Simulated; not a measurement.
# The substitutional impurity Bi_Mg in MgO (Fm-3m) at charge −1, part 2 of 2

How does the lattice of MgO (Fm-3m) respond to Bi_Mg at charge −1, and which states lie at the filling edge? The model is a cell of 54 host atoms with 1 Mg taken out and 1 Bi put in.

Plane-wave PAW DFT, r2SCAN; relaxation and single points of a defect supercell at fixed charge in a uniform background.

So far: Set-up; Relaxation, r2SCAN.

### Step 3. Single point

Level of this step: plane-wave PAW DFT, r2SCAN; single point of a charged defect supercell on the structure relaxed with r2SCAN; PAW set soft_1.

The relaxed structure is kept and the sampling changed to a 2×2×2 shifted mesh. This run also reports how far each state near the gap is spread.

The sampling is now a 2×2×2 shifted mesh.

Input file qm1.point/input.yaml:

```yaml
crystal:
  checkpoint: "../qm1.relax.run"
  host: checkpoint
total_charge: -1
basis:
  ecutwfc: 500
  xc_grid: 2
hamiltonian:
  xc: r2scan
  pseudopotentials: { kind: paw, paw: { folder: soft_1 } }
kpoints:
  mp_grid: { grid: [2, 2, 2], shift: [0.5, 0.5, 0.5] }
scf:
  occupations: { method: fermi_dirac, width: 0.01 }
  max_iter: 100
output:
  forces: true
  eigenvalues: true
  charged_corrections:
    epsilon: 3.24
    static_epsilon: 10.37
    defect_position: [0.666667, 0.666667, 0.333333]
  eigenstates: { localisation: true }
  populations: true
  band_densities: [{ bands: [v1, v1] }, { bands: [c1, c1] }]
  write_density: true
  write_potential: true
  volumetric_format: npy
checkpoint:
  read: "../qm1.relax.run"
  write: "../qm1.point.run"
  compress: false
  write_wavefunctions: false
  write_every: 100000
```

The run is started by

```bash
> dft run input.yaml --threads 4 --pin off --max-ram 7536MiB --backend cpu --events-out ev --progress --plain --runs-dir out
```

Numbers of over 12 decimals in the logs are rounded to 6 here.

The log of the run:

```text
[...]
crystal.checkpoint: the structure is that of <dir>, a `relax` run, at its step 8: its result, under r2scan at a charge of -1 e; 54 atoms read, 0 with a starting moment; crystal.structure_sha256 for this input is
[...]
Crystal: 54 atoms, lattice volume = 502.776 Å³
Basis set: ecut = 500 eV, 12675 PW (Γ), exchange–correlation on 144×144×144 points (8 copies of the dense FFT grid, shifted against one another)
Bands: 273, of which v1, the nominal top of the filled ones, is band 219 counted from 1 (218 counted from 0)
Symmetry: 1 space group operations
[...]
k-points: 4 of 8 (time reversal used)
[...]
Stability of the state it starts from, as read at its close in the unpolarized treatment: not read negative (Ritz values of 1 − χ₀K, real part plus size of imaginary part, from 0.97 to 1.4, by its mixing steps under no symmetry)
[...]
SCF iter   7: F=-77917.416839 eV  HF=-77917.416839 eV  |F-HF|=7.73e-9  |Δ(HF+E_count)|=   3.23e-9  Δρ=2.34e-6  dr2=2.00e-8  dr2_τ=2.58e-9  ethr=2.28e-11  ⟨swp⟩=13.2  Hψ=7528  notcnv=0
SCF 1 converged in 7 iterations: F = -77917.416839 eV  dr2 = 2.00e-8
[...]
SCF converged after 7 iterations
Free energy (F): -77917.416839 eV
[...]
Internal energy: -77917.416839 eV  (E = F + TS)
E sigma→0 (E₀):  -77917.416839 eV
Fermi energy:    13.992834 eV
[...]
--- Forces (eV/Å), atoms counted from 1 ---
  atom   1  Mg    -0.00839879    -0.00682580    -0.02780601
  atom   2  O      0.01157186     0.00702363    -0.01375088
  [... 25 atoms left out ...]
  atom  28  O      0.01869027     0.03500017    -0.15919163
  [... 3 atoms left out ...]
  atom  32  O      0.04103950    -0.17118178     0.03641333
  atom  33  Mg    -0.02827949     0.05368600     0.06089955
  atom  34  O      0.16114083    -0.04746461    -0.03709941
  [... 9 atoms left out ...]
  atom  44  O     -0.16074192     0.03709819     0.02449808
  atom  45  Mg     0.05968592    -0.02320454     0.05748928
  atom  46  O     -0.05328126     0.16139071    -0.03886246
  [... 2 atoms left out ...]
  atom  49  Mg     0.05816919     0.05993155    -0.02554692
  atom  50  O     -0.02704785    -0.02585902     0.16192663
  atom  51  Bi     0.00449481     0.00995863    -0.00704474
  [... 3 atoms left out ...]
  max |Σ_I F_I| component: 1.69e-2 eV/Å
--- Charged-cell corrections in eV (Makov–Payne, q = -1.000 e, ε = 3.240 of the electrons, 10.370 with the ions) ---
[...]
E_corr1          = +0.807157  (monopole, q²α_M/2εL)
  F Makov-Payne    = n/a  (the rows are of the electrons' constant alone; dft place-levels tells what screens the charge)
[...]
--- Band table (eV) ---
[...]
[... further k-points left out ...]
--- Löwdin populations: 54 sites ---
  site symbol       q [e]
     0     Mg      8.4334
     1      O      7.4331
  [... 25 atoms left out ...]
    27      O      7.3467
  [... 3 atoms left out ...]
    31      O      7.3416
    32     Mg      8.4470
    33      O      7.3434
  [... 9 atoms left out ...]
    43      O      7.3439
    44     Mg      8.4478
    45      O      7.3412
  [... 2 atoms left out ...]
    48     Mg      8.4465
    49      O      7.3450
    50     Bi     14.7410
  [... 3 atoms left out ...]
  spilling = 0.008662 (of n_electrons = 438.000000)
--- Band densities, each state counted as filled ---
  window                                       electrons  max residual (eV)  cut levels
  bands: [v1, v1]                               2.000000             1.4e-9           0
  bands: [c1, c1]                               2.000000             2.4e-4           0
```

Wall time 71 s (4 threads of Arm Neoverse V1, shared host); peak memory 3.5 GiB; 4.6 min of CPU time.

Reading the cycles: dr2 is the Hartree energy of the density residual (eV), the measure of convergence; HF is the Harris–Foulkes estimate of the energy, which meets the free energy F at convergence.

Under r2SCAN at a 2×2×2 shifted mesh the largest force component on this structure is 0.17 eV/Å, so it isn't at rest in these settings.

From eigenstates.tsv, first k-point; energies on the run's zero. The participation number counts the atoms that a state is spread over, of 54; bands count from 0.

```csv
spin,band,energy (eV),occupation,participation,largest share on,share
both,213,8.107,2.00,12.9,O32,0.13
both,214,8.129,2.00,11.8,O28,0.14
both,215,8.249,2.00,25.0,O2,0.06
both,216,8.255,2.00,24.3,O12,0.07
both,217,9.430,2.00,8.6,Bi51,0.19
both,218,13.288,2.00,8.7,Bi51,0.29
both,219,14.633,0.00,7.7,Bi51,0.31
both,220,14.649,0.00,7.9,Bi51,0.30
both,221,14.675,0.00,50.7,Bi51,0.04
both,222,16.465,0.00,49.0,O52,0.03
both,223,16.866,0.00,42.2,O52,0.05
```

Under r2SCAN at the first k-point of a 2×2×2 shifted mesh, the highest filled state is spread over 9 of 54 atoms, and the lowest empty one, 1.35 eV above it, is spread over 8 of 54 atoms.

Löwdin populations of the atoms near the centre, and their excess over far atoms of the same element, which can also hold differences between inequivalent host sites (the log counts sites from 0):

```csv
atom,distance from the centre (Å),electrons,excess
Bi51,0.01,14.741,-
O32,2.36,7.342,-0.090
O34,2.37,7.343,-0.088
O28,2.37,7.347,-0.085
O46,2.37,7.341,-0.090
O44,2.37,7.344,-0.088
O50,2.38,7.345,-0.086
Mg33,2.94,8.447,0.011
```

Smooth density of the highest filled band in the ac plane at fractional y = 0.667, through the centre, with atoms of Mg and Bi within 0.45 Å of it.

Values in Å⁻³, 13 rows by 16 columns, each cell a mean:
```
0.00 0.00 0.00 0.00 0.00 0.00 0.00 0.00 0.00 0.00 0.00 0.00 0.00 0.00 0.00 0.00
0.00 0.00 0.00 0.00 0.00 0.00 0.00 0.00 0.00 0.00 0.00 0.00 0.00 0.00 0.00 0.00
0.00 0.00 0.00 0.00 0.00 0.00 0.00 0.00 0.00 0.00 0.00 0.00 0.00 0.00 0.00 0.00
0.00 0.00 0.00 0.00 0.00 0.00 0.00 0.00 0.00 0.00 0.00 0.00 0.00 0.00 0.00 0.00
0.00 0.00 0.00 0.00 0.00 0.00 0.00 0.00 0.00 0.00 0.00 0.00 0.00 0.00 0.00 0.00
0.00 0.00 0.00 0.00 0.00 0.00 0.00 0.00 0.00 0.01 0.03 0.02 0.01 0.00 0.00 0.00
0.00 0.00 0.00 0.00 0.00 0.00 0.00 0.00 0.00 0.02 0.08 0.09 0.05 0.01 0.00 0.00
0.00 0.00 0.00 0.00 0.00 0.00 0.01 0.02 0.03 0.01 0.05 0.13 0.13 0.05 0.01 0.00
0.00 0.00 0.00 0.00 0.00 0.00 0.01 0.04 0.10 0.08 0.10 0.09 0.10 0.08 0.03 0.00
0.00 0.00 0.00 0.00 0.00 0.00 0.00 0.02 0.07 0.14 0.11 0.03 0.01 0.03 0.02 0.01
0.00 0.00 0.00 0.00 0.00 0.00 0.00 0.00 0.02 0.06 0.10 0.06 0.01 0.00 0.00 0.00
0.00 0.00 0.00 0.00 0.00 0.00 0.00 0.00 0.00 0.01 0.03 0.03 0.01 0.00 0.00 0.00
0.00 0.00 0.00 0.00 0.00 0.00 0.00 0.00 0.00 0.00 0.00 0.00 0.00 0.00 0.00 0.00
```
Columns run along a (8.9 Å), rows up along c (8.9 Å). Atoms in or near the plane, at fractional coordinates: Mg at (0.01, 0.99), Mg at (0.00, 0.33), Mg at (0.00, 0.67), Mg at (0.33, 0.00), Mg at (0.34, 0.33), Mg at (0.33, 0.68), Mg at (0.67, 0.00), Bi at (0.67, 0.33), Mg at (0.67, 0.67).

Smooth density of the lowest empty band in the ac plane at fractional y = 0.667, through the centre, with atoms of Mg and Bi within 0.45 Å of it.

Ten steps, logarithmic in the rise over the least value, from '0' (0.000 Å⁻³) to '9' (0.078 Å⁻³), each cell a mean:
```
2211111111111111332222221
1211111111111111111122211
1111111111111111111111111
1111111111111111111111111
1111111111111111111111111
1111111111112111111111111
1111111221222221221111111
1111111221223332331111111
1111111121334444122111111
1111111123445565432221111
1111111224566777653222111
1111111234577888764322211
1111111234678999864322221
1111111235679998765433321
2111111224678988964655422
3311111330567888996777540
2211111232356664899898752
2111111111234455577899764
3211111111222335788998765
3211111111222234688988764
2211111111122224577777654
2211111111112222456665543
2111111111111112235554432
2111111111111111212333321
```
Columns run along a (8.9 Å), rows up along c (8.9 Å). Atoms in or near the plane, at fractional coordinates: Mg at (0.01, 0.99), Mg at (0.00, 0.33), Mg at (0.00, 0.67), Mg at (0.33, 0.00), Mg at (0.34, 0.33), Mg at (0.33, 0.68), Mg at (0.67, 0.00), Bi at (0.67, 0.33), Mg at (0.67, 0.67).

Valence density in the ac plane at fractional y = 0.667, through the centre, with atoms of Mg and Bi within 0.45 Å of it. It is the smooth field of the valence electrons, not physical close to the nuclei.

Values in e/Å³, 13 rows by 16 columns, each cell a mean:
```
13  3  0  0  1  8  5  0  0  0  5  8  1  0  0  2
 0  0  0  0  0  0  0  0  0  0  0  0  0  0  0  0
 0  0  0  0  0  0  0  0  0  0  0  0  0  0  0  0
 5  0  0  0  6 10  1  0  0  1  9  2  0  0  0  7
16  2  0  0  3 15  4  0  0  1 13 11  0  0  0  7
 1  0  0  0  0  0  0  0  0  0  0  1  0  0  0  0
 0  0  0  0  0  0  0  0  0  0  0  0  0  0  0  0
 1  0  0  0  2  3  0  0  0  2  3  1  0  0  0  3
17  1  0  0  4 20  5  0  0  2  7  6  1  0  0 11
 4  1  0  0  0  2  2  0  0  1  2  4  2  0  0  1
 0  0  0  0  0  0  0  0  0  0  0  0  0  0  0  0
 0  0  0  0  1  1  0  0  0  0  1  0  0  0  0  0
12  1  0  0  5 17  3  0  0  1 16  7  0  0  0  8
```
Columns run along a (8.9 Å), rows up along c (8.9 Å). Atoms in or near the plane, at fractional coordinates: Mg at (0.01, 0.99), Mg at (0.00, 0.33), Mg at (0.00, 0.67), Mg at (0.33, 0.00), Mg at (0.34, 0.33), Mg at (0.33, 0.68), Mg at (0.67, 0.00), Bi at (0.67, 0.33), Mg at (0.67, 0.67).

From the caveats of place-levels on the r2SCAN run of this state at a 2×2×2 shifted mesh, each cut to its opening words:

- charge −1: its alignment with the host at atomic sites is doubtful: the cell is too small to show whether the defect's potential has decayed: take a larger one

### Step 4. What came out

```yaml
charge: −1
total_moment: none, the run has no spin polarisation
energy_gained_in_the_first_finished_relaxation_of_this_state_as_set_up: 4.11 eV, from the randomly displaced start
largest_displacement_from_the_ideal_sites: 0.33 Å
neighbours_of_bi51: O 2.36, O 2.36, O 2.37, O 2.37, O 2.37, O 2.38 Å
move_of_bi51_off_its_site: 0.00 Å
highest_filled_state_at_the_first_k_point: spread over 9 of 54 atoms
lowest_empty_state_at_the_first_k_point: 1.35 eV above it, spread over 8 of 54 atoms
```

In words: At charge −1 the cell relaxes by 4.11 eV from its start (a figure that depends in part on that start) in its first finished relaxation; after the last one (r2SCAN) atoms stand up to 0.33 Å from the ideal sites; at the first k-point the highest filled state is spread over 9 of 54 atoms and the lowest empty one lies 1.35 eV above it. place-levels (r2SCAN) holds charge −1 at 0 μB, and puts (0/−1) at 5.86 eV above the valence top, with a gap of 5.68 eV. The energy fell by 4.111 eV from the randomly displaced start; against the sites as typed, O50 ends farthest off, by 0.33 Å, once the mean shift is taken out. Against a neutral run at the same places, place-levels reads the difference in charge as narrow (0.98 Å where it is widest against the cell, wide from 1.26 Å); the carrier so read can be that of either run. What this leaves open: the images are only 8.9 Å apart; r2SCAN makes the gap too small and tends to spread out bound carriers; spin–orbit coupling, which can matter with heavy atoms, is left out; force components of up to 0.17 eV/Å remain in a run at the final settings.

[Logs are printed without paths, hosts, clocks, repeated set-up lines and the standing remarks that a program may print on its own settings, such as how far it seeks lower states.]

[Hosts, paths, dates, database ids (printed as entryN), source tags and the programs' standing remarks are cut or masked in the printed files.]

[A defect's name tells the site on which it was built; relaxed atoms can leave that site.]

[For some hosts the program warned that the k-mesh of the response run may be too coarse for force constants and the static dielectric constant; such warnings are not shown here.]
